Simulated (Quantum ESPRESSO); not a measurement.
# Monolayer MgAl2S4: surface electronic structure, part 4 of 7

Wanted: the bands by layer, the work function or ionisation potential, and valence spectra of monolayer MgAl2S4.

Quantum ESPRESSO 7.5; DFT, PBEsol, plane waves, ultrasoft GBRV pseudopotentials, scalar-relativistic.

So far, gap on the k-mesh (eV): step 2 (the crystal that the slab is cut from) 1.89.

## 6. Projected DOS and spectra

projwfc.x splits the states by atom and shell, which the spectra need, since each shell has its own cross section.

File projwfc.in:

```
&projwfc
  prefix = 'pes'
  outdir = './tmp'
  filpdos = 'pes'
  ngauss = 0
  degauss = 0.00882
  DeltaE = 0.05
  Emin = -28.89
  Emax = 13.11
/
```

On the command line:

```sh
$ OMP_NUM_THREADS=1 mpirun -n 8 projwfc.x -in projwfc.in > projwfc.out
```

The program printed:

```text
[banner, memory and clock lines left out]
Program PROJWFC v.7.5 starts

          URL

     ./tmp/pes.save/

     IMPORTANT: XC functional enforced from input :
     Exchange-correlation= PBESOL
                           (   1   4  10   8   0   0   0)
     Any further DFT definition will be discarded
     Please, verify this is what you really want

     negative rho (up, down):  1.549E-04 0.000E+00

     Gaussian broadening (read from input): ngauss,degauss=   0    0.008820

     Calling projwave ....
     one sub-group per band group will be used

     linear algebra parallelized on   4 procs

  Problem Sizes
  natomwfc =           29
  nx       =           15
  nbnd     =           29
  nkstot   =           19
  npwx     =         1020
  nkb      =          109

     Atomic states used for projection
     (read from pseudopotential files):

     state #   1: atom   1 (S  ), wfc  1 (l=0 m= 1)
     state #   2: atom   1 (S  ), wfc  2 (l=1 m= 1)
     state #   3: atom   1 (S  ), wfc  2 (l=1 m= 2)
     state #   4: atom   1 (S  ), wfc  2 (l=1 m= 3)
     state #   5: atom   2 (Al ), wfc  1 (l=0 m= 1)
     state #   6: atom   2 (Al ), wfc  2 (l=1 m= 1)
     state #   7: atom   2 (Al ), wfc  2 (l=1 m= 2)
     state #   8: atom   2 (Al ), wfc  2 (l=1 m= 3)
     state #   9: atom   3 (S  ), wfc  1 (l=0 m= 1)
     state #  10: atom   3 (S  ), wfc  2 (l=1 m= 1)
     state #  11: atom   3 (S  ), wfc  2 (l=1 m= 2)
     state #  12: atom   3 (S  ), wfc  2 (l=1 m= 3)
     state #  13: atom   4 (Mg ), wfc  1 (l=0 m= 1)
     state #  14: atom   4 (Mg ), wfc  2 (l=1 m= 1)
     state #  15: atom   4 (Mg ), wfc  2 (l=1 m= 2)
     state #  16: atom   4 (Mg ), wfc  2 (l=1 m= 3)
     state #  17: atom   4 (Mg ), wfc  3 (l=0 m= 1)
     state #  18: atom   5 (S  ), wfc  1 (l=0 m= 1)
     state #  19: atom   5 (S  ), wfc  2 (l=1 m= 1)
     state #  20: atom   5 (S  ), wfc  2 (l=1 m= 2)
     state #  21: atom   5 (S  ), wfc  2 (l=1 m= 3)
     state #  22: atom   6 (Al ), wfc  1 (l=0 m= 1)
     state #  23: atom   6 (Al ), wfc  2 (l=1 m= 1)
     state #  24: atom   6 (Al ), wfc  2 (l=1 m= 2)
     state #  25: atom   6 (Al ), wfc  2 (l=1 m= 3)
     state #  26: atom   7 (S  ), wfc  1 (l=0 m= 1)
     state #  27: atom   7 (S  ), wfc  2 (l=1 m= 1)
     state #  28: atom   7 (S  ), wfc  2 (l=1 m= 2)
     state #  29: atom   7 (S  ), wfc  2 (l=1 m= 3)

 k =   0.0000000000  0.0000000000  0.0000000000
==== e(   1) =   -73.87955 eV ====
     psi = 0.992*[#  13]+0.003*[#  10]+0.003*[#  19]+0.001*[#   6]+0.001*[#  23]

    |psi|^2 = 1.000
==== e(   2) =   -40.85299 eV ====
     psi = 0.500*[#  15]+0.500*[#  16]
    |psi|^2 = 1.000
==== e(   3) =   -40.85299 eV ====
     psi = 0.500*[#  15]+0.500*[#  16]
    |psi|^2 = 1.000
==== e(   4) =   -40.82877 eV ====
     psi = 0.999*[#  14]
    |psi|^2 = 1.000
==== e(   5) =   -14.00482 eV ====
     psi = 0.301*[#   1]+0.301*[#  26]+0.136*[#   5]+0.136*[#  22]+0.025*[#  17]
          +0.022*[#   9]+0.022*[#  18]+0.019*[#   6]+0.019*[#  23]+0.006*[#   2]
          +0.006*[#  27]+0.002*[#  10]+0.002*[#  19]
    |psi|^2 = 0.997
==== e(   6) =   -13.98212 eV ====
     psi = 0.314*[#   1]+0.314*[#  26]+0.137*[#   5]+0.137*[#  22]+0.023*[#   6]
          +0.023*[#  23]+0.014*[#   9]+0.014*[#  18]+0.006*[#   2]+0.006*[#  27]
          +0.004*[#  10]+0.004*[#  19]
    |psi|^2 = 0.997
==== e(   7) =   -12.62840 eV ====
     psi = 0.275*[#   9]+0.275*[#  18]+0.217*[#  17]+0.083*[#   6]+0.083*[#  23]
          +0.027*[#   1]+0.027*[#  26]+0.002*[#  13]+0.002*[#   5]+0.002*[#  22]
          +0.002*[#  10]+0.002*[#  19]
    |psi|^2 = 0.997
==== e(   8) =   -11.79313 eV ====
     psi = 0.365*[#   9]+0.365*[#  18]+0.098*[#   6]+0.098*[#  23]+0.016*[#   1]
          +0.016*[#  26]+0.013*[#   5]+0.013*[#  22]+0.005*[#  10]+0.005*[#  19]

    |psi|^2 = 0.996
==== e(   9) =    -5.75491 eV ====
     psi = 0.244*[#  10]+0.244*[#  19]+0.090*[#  17]+0.071*[#   2]+0.071*[#  27]
          +0.062*[#   5]+0.062*[#  22]+0.053*[#   6]+0.053*[#  23]+0.020*[#   1]
          +0.020*[#  26]+0.001*[#  13]
    |psi|^2 = 0.993
==== e(  10) =    -4.59102 eV ====
     psi = 0.216*[#   2]+0.216*[#  27]+0.091*[#  10]+0.091*[#  19]+0.064*[#   5]
          +0.064*[#  22]+0.052*[#   9]+0.052*[#  18]+0.039*[#   6]+0.039*[#  23]
          +0.027*[#   1]+0.027*[#  26]
    |psi|^2 = 0.979
==== e(  11) =    -2.90641 eV ====
     psi = 0.326*[#   2]+0.326*[#  27]+0.121*[#  10]+0.121*[#  19]+0.023*[#  17]
          +0.022*[#   9]+0.022*[#  18]+0.005*[#   5]+0.005*[#  22]+0.005*[#   1]
          +0.005*[#  26]+0.003*[#   6]+0.003*[#  23]+0.001*[#  13]
    |psi|^2 = 0.988
==== e(  12) =    -2.24372 eV ====
     psi = 0.224*[#   3]+0.224*[#   4]+0.224*[#  28]+0.224*[#  29]+0.020*[#   7]
          +0.020*[#   8]+0.020*[#  24]+0.020*[#  25]+0.002*[#  11]+0.002*[#  12]
          +0.002*[#  20]+0.002*[#  21]
    |psi|^2 = 0.981
==== e(  13) =    -2.24372 eV ====
     psi = 0.224*[#   3]+0.224*[#   4]+0.224*[#  28]+0.224*[#  29]+0.020*[#   7]
          +0.020*[#   8]+0.020*[#  24]+0.020*[#  25]+0.002*[#  11]+0.002*[#  12]
          +0.002*[#  20]+0.002*[#  21]
    |psi|^2 = 0.981
==== e(  14) =    -2.24245 eV ====
     psi = 0.224*[#   3]+0.224*[#   4]+0.224*[#  28]+0.224*[#  29]+0.020*[#   7]
          +0.020*[#   8]+0.020*[#  24]+0.020*[#  25]+0.001*[#  11]+0.001*[#  12]
          +0.001*[#  20]+0.001*[#  21]
    |psi|^2 = 0.981
==== e(  15) =    -2.24245 eV ====
     psi = 0.224*[#   3]+0.224*[#   4]+0.224*[#  28]+0.224*[#  29]+0.020*[#   7]
          +0.020*[#   8]+0.020*[#  24]+0.020*[#  25]+0.001*[#  11]+0.001*[#  12]
          +0.001*[#  20]+0.001*[#  21]
    |psi|^2 = 0.981
==== e(  16) =    -1.64596 eV ====
     psi = 0.267*[#  10]+0.267*[#  19]+0.205*[#   2]+0.205*[#  27]+0.007*[#   9]
          +0.007*[#  18]+0.006*[#   5]+0.006*[#  22]
    |psi|^2 = 0.973
[...]
psi = 0.238*[#  11]+0.238*[#  12]+0.238*[#  20]+0.238*[#  21]+0.005*[#   7]
          +0.005*[#   8]+0.005*[#  24]+0.005*[#  25]+0.004*[#   3]+0.004*[#   4]
          +0.004*[#  28]+0.004*[#  29]
[...]
psi = 0.238*[#  11]+0.238*[#  12]+0.238*[#  20]+0.238*[#  21]+0.005*[#   7]
          +0.005*[#   8]+0.005*[#  24]+0.005*[#  25]+0.004*[#   3]+0.004*[#   4]
          +0.004*[#  28]+0.004*[#  29]
[...]
psi = 0.235*[#  11]+0.235*[#  12]+0.235*[#  20]+0.235*[#  21]+0.008*[#   7]
          +0.008*[#   8]+0.008*[#  24]+0.008*[#  25]+0.004*[#   3]+0.004*[#   4]
          +0.004*[#  28]+0.004*[#  29]
[...]
+0.008*[#   8]+0.008*[#  24]+0.008*[#  25]+0.004*[#   3]+0.004*[#   4]
          +0.004*[#  28]+0.004*[#  29]
[...]
psi = 0.992*[#  13]+0.002*[#  10]+0.002*[#  19]
[...]
psi = 0.499*[#  15]+0.499*[#  16]
[...]
psi = 0.500*[#  15]+0.500*[#  16]
[...]
psi = 0.999*[#  14]
[...]
+0.002*[#   3]+0.002*[#   4]+0.002*[#  28]+0.002*[#  29]
[...]
+0.001*[#  19]
[...]
+0.002*[#  13]
[...]
+0.002*[#  22]+0.001*[#   9]+0.001*[#  18]
[...]
+0.003*[#   1]+0.003*[#  26]+0.003*[#   9]+0.003*[#  18]
[...]
+0.004*[#  10]+0.004*[#  19]+0.002*[#   9]+0.002*[#  18]
[...]
+0.002*[#  11]+0.002*[#  12]+0.002*[#  20]+0.002*[#  21]
[...]
k =   0.0000000000  0.3849001795  0.0000000000
[...]
psi = 0.992*[#  13]
[...]
psi = 0.499*[#  15]+0.499*[#  16]
[...]
psi = 0.499*[#  15]+0.499*[#  16]
[...]
psi = 0.999*[#  14]
[...]
+0.002*[#   3]+0.002*[#   4]+0.002*[#  28]+0.002*[#  29]
[...]
+0.002*[#  12]+0.002*[#  20]+0.002*[#  21]
[...]
+0.003*[#  17]
[...]
+0.001*[#  11]+0.001*[#  12]+0.001*[#  20]+0.001*[#  21]
[...]
+0.001*[#  18]
[...]
+0.005*[#  21]+0.001*[#  10]+0.001*[#  19]
[...]
+0.004*[#  12]+0.004*[#  20]+0.004*[#  21]
[...]
+0.003*[#  21]+0.002*[#   5]+0.002*[#  22]
[...]
k =   0.0000000000  0.4811252244  0.0000000000
[...]
+0.001*[#  17]
[...]
psi = 0.499*[#  15]+0.499*[#  16]
[...]
psi = 0.499*[#  15]+0.499*[#  16]
[...]
psi = 0.999*[#  14]
[...]
+0.002*[#  12]+0.002*[#  20]+0.002*[#  21]
[...]
+0.002*[#  12]+0.002*[#  20]+0.002*[#  21]
[...]
k =   0.0000000000 -0.5773502692  0.0000000000
[...]
psi = 0.499*[#  15]+0.499*[#  16]
[...]
psi = 0.499*[#  15]+0.499*[#  16]
[...]
psi = 0.999*[#  14]
[...]
k =   0.0833333333  0.1443375673  0.0000000000
[...]
psi = 0.500*[#  15]+0.500*[#  16]
[...]
psi = 0.500*[#  15]+0.500*[#  16]
[...]
psi = 0.999*[#  14]
[...]
+0.002*[#   9]+0.002*[#  18]
[...]
+0.004*[#   9]+0.004*[#  18]
[...]
k =   0.0833333333  0.2405626122  0.0000000000
[...]
psi = 0.992*[#  13]+0.002*[#  10]+0.002*[#  19]
[...]
psi = 0.499*[#  15]+0.499*[#  16]
[...]
psi = 0.500*[#  15]+0.500*[#  16]
[...]
psi = 0.999*[#  14]
[...]
+0.002*[#   5]+0.002*[#  22]
[...]
+0.002*[#   6]+0.002*[#  23]
[...]
k =   0.0833333333  0.3367876571  0.0000000000
[...]
psi = 0.992*[#  13]+0.001*[#  10]+0.001*[#  19]
[...]
psi = 0.499*[#  15]+0.499*[#  16]
[...]
psi = 0.500*[#  15]+0.500*[#  16]
[...]
psi = 0.999*[#  14]
[...]
k =   0.0833333333  0.4330127019  0.0000000000
[...]
psi = 0.499*[#  15]+0.499*[#  16]
[...]
psi = 0.499*[#  15]+0.499*[#  16]
[...]
psi = 0.999*[#  14]
[...]
+0.001*[#   9]+0.001*[#  18]
[...]
+0.001*[#   3]+0.001*[#   4]+0.001*[#  28]+0.001*[#  29]
[...]
+0.003*[#  26]+0.001*[#  10]+0.001*[#  19]
[...]
+0.005*[#  12]+0.005*[#  20]+0.005*[#  21]+0.001*[#  13]
[...]
+0.004*[#  27]+0.003*[#  10]+0.003*[#  19]
[...]
+0.003*[#   9]+0.003*[#  18]+0.002*[#  17]
[...]
+0.005*[#  20]+0.005*[#  21]+0.004*[#   9]+0.004*[#  18]
[...]
k =   0.0833333333  0.5292377468  0.0000000000
[...]
psi = 0.499*[#  15]+0.499*[#  16]
[...]
psi = 0.499*[#  15]+0.499*[#  16]
[...]
psi = 0.999*[#  14]
[...]
+0.002*[#   2]+0.002*[#  27]+0.002*[#   6]+0.002*[#  23]
[...]
+0.002*[#   6]+0.002*[#  23]+0.002*[#   2]+0.002*[#  27]
[...]
+0.001*[#  28]+0.001*[#  29]
[...]
+0.001*[#  12]+0.001*[#  20]+0.001*[#  21]
[...]
+0.002*[#  12]+0.002*[#  20]+0.002*[#  21]
[...]
+0.006*[#  26]+0.003*[#   9]+0.003*[#  18]+0.002*[#  13]
[...]
+0.003*[#   5]+0.003*[#  22]+0.002*[#   9]+0.002*[#  18]
[...]
+0.001*[#  17]
[...]
+0.002*[#  26]
[...]
+0.001*[#  22]
[...]
+0.001*[#  19]+0.001*[#   9]+0.001*[#  18]
[...]
+0.002*[#  12]+0.002*[#  20]+0.002*[#  21]
[...]
+0.002*[#  21]
[...]
psi = 0.169*[#   5]+0.169*[#  22]+0.052*[#  10]+0.052*[#  19]+0.042*[#   6]
[...]
+0.002*[#   2]+0.002*[#  27]
[...]
psi = 0.092*[#  17]+0.079*[#   6]+0.079*[#  23]+0.026*[#   7]+0.026*[#   8]
[...]
+0.006*[#  21]
[...]
psi = 0.229*[#  17]+0.055*[#   6]+0.055*[#  23]+0.022*[#  10]+0.022*[#  19]
[...]
+0.001*[#  26]
[...]
psi = 0.077*[#   7]+0.077*[#   8]+0.077*[#  24]+0.077*[#  25]+0.012*[#   3]
[...]
+0.001*[#  23]
    |psi|^2 = 0.419
==== e(  28) =     6.08477 eV ====
     psi = 0.066*[#   7]+0.066*[#   8]+0.066*[#  24]+0.066*[#  25]+0.036*[#   6]
[...]
+0.017*[#   3]+0.017*[#   4]+0.017*[#  28]+0.017*[#  29]+0.004*[#   2]
          +0.004*[#  27]+0.004*[#   9]+0.004*[#  18]+0.002*[#  11]+0.002*[#  12]
          +0.002*[#  20]+0.002*[#  21]
    |psi|^2 = 0.502
==== e(  29) =     6.55443 eV ====
     psi = 0.120*[#   7]+0.120*[#   8]+0.120*[#  24]+0.120*[#  25]+0.023*[#   3]
          +0.023*[#   4]+0.023*[#  28]+0.023*[#  29]+0.010*[#  11]+0.010*[#  12]
          +0.010*[#  20]+0.010*[#  21]+0.009*[#   2]+0.009*[#  27]+0.008*[#   1]
          +0.008*[#  26]+0.007*[#   5]+0.007*[#  22]+0.005*[#  10]+0.005*[#  19]
          +0.004*[#   6]+0.004*[#  23]+0.001*[#  17]
    |psi|^2 = 0.678

 k =   0.1666666667  0.2886751346  0.0000000000
==== e(   1) =   -73.87937 eV ====
     psi = 0.992*[#  13]+0.001*[#  10]+0.001*[#  19]
    |psi|^2 = 1.000
==== e(   2) =   -40.85682 eV ====
     psi = 0.499*[#  15]+0.499*[#  16]
    |psi|^2 = 1.000
==== e(   3) =   -40.85432 eV ====
     psi = 0.499*[#  15]+0.499*[#  16]
    |psi|^2 = 1.000
==== e(   4) =   -40.82815 eV ====
     psi = 0.999*[#  14]
    |psi|^2 = 1.000
==== e(   5) =   -13.37067 eV ====
     psi = 0.322*[#   1]+0.322*[#  26]+0.057*[#   5]+0.057*[#  22]+0.041*[#   7]
          +0.041*[#   8]+0.041*[#  24]+0.041*[#  25]+0.016*[#   9]+0.016*[#  18]
          +0.010*[#   6]+0.010*[#  23]+0.007*[#  17]+0.003*[#   2]+0.003*[#  27]
          +0.002*[#   3]+0.002*[#   4]+0.002*[#  28]+0.002*[#  29]
    |psi|^2 = 0.997
==== e(   6) =   -13.35734 eV ====
     psi = 0.330*[#   1]+0.330*[#  26]+0.056*[#   5]+0.056*[#  22]+0.041*[#   7]
          +0.041*[#   8]+0.041*[#  24]+0.041*[#  25]+0.013*[#   6]+0.013*[#  23]
          +0.009*[#   9]
```

Run time: 1.6 s. Hardware: 8 MPI ranks of Arm Neoverse N1, shared host.

This step gave:

```yaml
zero_of_energy: valence-band maximum
gap_from_the_dos_mesh: 1.971 eV
share_of_occupied_states_in_no_projected_shell: 0.0119 of the occupied states in the window
```

The DOS has structure finer than the step of the table below, so its rows give means over 1 eV, whole bins alone (the curve runs from -15.8 to 4.65 eV). Peaks (eV: height): total -11.5: 7.08, -3.9: 7.39, -3.4: 6.96, -2.3: 6.69; S 3p -3.9: 5.6, -3.4: 5.40, -2.3: 6.09, -1.7: 5.38; S 3s -12.9: 4.42, -11.5: 5.91; Al 3p -3.9: 1.13, 3.0: 1.30, 3.4: 1.62, 4.3: 1.08; Al 3s -13.9: 0.366, -11.5: 0.321, -6.2: 1.11, 4.1: 1.51.

* holds the states left over by the projection beside any projected weight of its own. DOS against E, zero at the valence-band maximum; means over each step; values in states/eV/cell:

```tsv
E (eV)	total	S 3p	S 3s	Al 3p	Al 3s	Mg 3s	Mg 3p*
-15	0	0	0	0	0	0	0
-14	1.10	0.0216	0.721	0.149	0.199	0.00802	1.2e-5
-13	3.12	0.0323	2.29	0.579	0.158	0.0461	5.8e-5
-12	3.02	0.0316	2.39	0.352	0.104	0.127	0.0112
-11	0.763	0.00723	0.640	0.0710	0.0364	0.00529	0.00306
-10	0	0	0	0	0	0	0
-9	0	0	0	0	0	0	0
-8	0	0	0	0	0	0	0
-7	0.507	0.309	0.0117	0.0525	0.126	0.00166	0.00625
-6	2.75	1.69	0.136	0.196	0.645	0.0542	0.0327
-5	1.56	1.02	0.107	0.238	0.155	0.0144	0.0200
-4	5.38	4.08	0.148	0.821	0.0758	0.190	0.0642
-3	4.61	3.81	0.118	0.534	0.0412	0.0469	0.0656
-2	5.22	4.79	0.0708	0.159	0.0362	0.0561	0.107
-1	3.04	2.89	0.0176	0.0580	0.00324	0.00923	0.0650
0	0.925	0.887	0.00234	0.0223	9.3e-5	9.8e-4	0.0127
1	0	0	0	0	0	0	0
2	0.693	0.0648	0.0841	0.327	0.0644	0.0230	0.130
3	2.97	0.503	0.280	1.08	0.492	0.0603	0.553
4	3.74	0.885	0.195	0.865	0.952	0.0540	0.790
```

This run's widths, added to any smearing of the DOS itself: Gaussian 0.2 eV, Lorentzian 0.05 eV plus 0.05 an eV of depth. Table of intensity by binding energy, zero at the valence-band maximum; values in % of the maximum within 13 eV:

```tsv
binding energy (eV)	21.2 eV	150 eV	1486.7 eV	5414.7 eV
-1	0.825	0.748	0.795	0.397
0	9.65	5.50	8.73	3.09
1	33.7	20.3	29.4	10.4
2	76.0	61.3	56.1	20.2
3	84.9	84.2	53.7	19.9
4	78.0	73.3	56.9	22.9
5	25.5	27.3	21.6	10.8
6	34.5	37.9	32.9	17.8
7	7.76	8.67	7.51	4.23
8	1.46	2.01	2.80	2.13
9	0.704	1.52	3.33	2.97
10	0.433	2.05	6.51	6.29
11	-	6.38	30.1	30.7
12	-	17.8	78.3	79.1
13	-	47.9	99.6	88.1
14	-	20.6	42.0	36.8
15	-	3.74	8.05	7.16
```

Maxima picked by a test of local sharpness, so broad peaks and shoulders can be missing; peaks within 0.45 eV of a curve's cut are left out. Valence peaks, by row:

```tsv
photon energy (eV)	binding energy (eV)	height (% of the maximum within 13 eV)	main shell	its share (%)
21.2	6.273	41.43	S 3p	95.02
21.2	3.423	100	S 3p	98.65
21.2	2.373	93.39	S 3p	99.42
21.2	1.823	76.7	S 3p	99.52
21.2	0.7731	33.58	S 3p	99.62
150	13.02	48.44	S 3s	92.48
150	11.72	18.73	S 3s	85.21
150	6.273	45.44	S 3p	85
150	3.423	100	S 3p	93.42
150	2.373	83.4	S 3p	96.73
150	1.873	61.07	S 3p	97.06
1487	13.02	100.1	S 3s	96.05
1487	11.67	97.16	S 3s	96.4
1487	6.273	36.75	S 3p	55.8
1487	3.473	66.2	S 3p	82.03
1487	2.323	63.11	S 3p	91.19
1487	1.823	57.04	S 3p	91.87
1487	0.7731	29.87	S 3p	95.92
5415	12.97	88.6	S 3s	97.3
5415	11.67	100	S 3s	97.76
5415	6.273	19.33	Al 3s	42.73
5415	3.523	25.82	S 3p	60.24
5415	2.273	22.18	S 3p	78.12
5415	1.823	20.53	S 3p	79.21
```

Shapes are the site's partial DOS without matrix elements, which overweights lines from ligand s bands. Table of intensity by emission energy less the core level's binding energy, zero at the valence-band maximum; read off at these points; 7 of 11 lines; values in % of the unpolarised maximum:

```tsv
emission energy less the core level's binding energy (eV)	S K-beta	S K-beta, E along x	S K-beta, E along y	S K-beta, E along z	S L2,3	Al K-beta	Al K-beta, E along x
-15.0	0.588	0.533	0.533	0.700	9.17	8.05	8.77
-14.0	0.965	0.801	0.801	1.29	41.9	27.8	32.6
-13.0	1.25	1.08	1.08	1.60	88.9	53.1	59.8
-12.0	1.40	1.34	1.34	1.51	95.3	43.0	21.5
-11.0	1.44	1.42	1.42	1.48	47.3	21.1	6.82
-10.0	1.69	1.71	1.71	1.65	8.31	6.66	3.71
-9.0	2.51	2.60	2.60	2.34	3.44	4.17	3.16
-8.0	4.78	5.17	5.17	4.00	2.07	4.76	4.25
-7.0	15.4	17.9	17.9	10.3	2.49	13.5	12.9
-6.0	32.3	34.1	34.1	28.8	6.41	26.9	25.6
-5.0	42.1	39.6	39.6	47.1	6.12	46.0	49.8
-4.0	82.5	77.0	77.0	93.4	7.94	95.7	96.6
-3.0	93.7	84.9	84.9	111	6.60	73.4	86.1
-2.2	99.9	85.6	85.6	129	4.19	36.3	36.3
-2.1	99.7	85.8	85.8	128	4.09	33.1	31.9
-2.0	99.0	86.0	86.0	125	3.95	30.2	28.2
-1.4	84.0	87.0	87.0	78.0	2.38	17.5	16.6
-1.0	70.2	83.9	83.9	42.9	1.45	13.1	14.4
0.0	30.1	39.9	39.9	10.3	0.454	6.00	7.48
1.0	6.99	8.27	8.27	4.45	0.247	1.96	2.14
```

Sums over each group's atoms; left-over states aren't shared out by site. Site centres, by row:

```tsv
group	element	shell	occupied states	centre of occupied part (eV)	centre up to the window's top (eV)
layer 1	S	3s	1.615	-12.32	-10.57
layer 1	S	3p	4.675	-3.738	-2.936
layer 2	Al	3s	0.7902	-7.916	-1.937
layer 2	Al	3p	1.616	-6.992	-2.49
layer 3	S	3s	1.713	-11.11	-10.36
layer 3	S	3p	5.111	-2.359	-2.084
middle	Mg	3s	0.5596	-6.685	-4.46
other layers	S	3s	3.328	-11.7	-10.47
other layers	S	3p	9.787	-3.017	-2.505
other layers	Al	3s	0.7902	-7.916	-1.937
other layers	Al	3p	1.616	-6.992	-2.49
```

Shapes are the site's partial DOS without matrix elements, which overweights lines from ligand s bands. Emission peaks, by row:

```tsv
line	energy (eV)	height (%)
S K-beta	-2.173	100
S K-beta, E along x	-6.073	34.24
S K-beta, E along x	-3.373	86.67
S K-beta, E along x	-1.473	87.07
S K-beta, E along y	-6.073	34.24
S K-beta, E along y	-3.373	86.67
S K-beta, E along y	-1.473	87.07
S K-beta, E along z	-2.223	128.9
S L2,3	-12.92	89.37
S L2,3	-11.77	100
S L2,3	-5.823	6.61
S L2,3	-3.623	8.705
Al K-beta	-12.97	53.22
Al K-beta	-3.723	100
Al K-beta, E along x	-13.12	60.76
Al K-beta, E along x	-3.573	106.6
Al K-beta, E along y	-13.12	60.76
Al K-beta, E along y	-3.573	106.6
Al K-beta, E along z	-11.77	90.1
Al K-beta, E along z	-6.023	29.6
Al K-beta, E along z	-3.923	94.48
Al L2,3	-13.52	34.27
Al L2,3	-11.72	19.42
Al L2,3	-6.173	100
Mg L2,3	-12.27	57.91
Mg L2,3	-5.673	30.29
Mg L2,3	-4.073	100
Mg L2,3	-2.173	33.79
```

(Part 4 of 7 ends here.)

[Logs are printed without paths, hosts, clocks, repeated set-up lines and the standing remarks that a program may print on its own settings, such as how far it seeks lower states.]

[Hosts, paths, dates, database ids (printed as entryN), source tags and the programs' standing remarks are cut or masked in the printed files.]

[Maps of the electrostatic potential energy from the unnamed code leave out the sawtooth potential of an applied field or a dipole correction, so their vacuum need not be flat; work functions include it.]
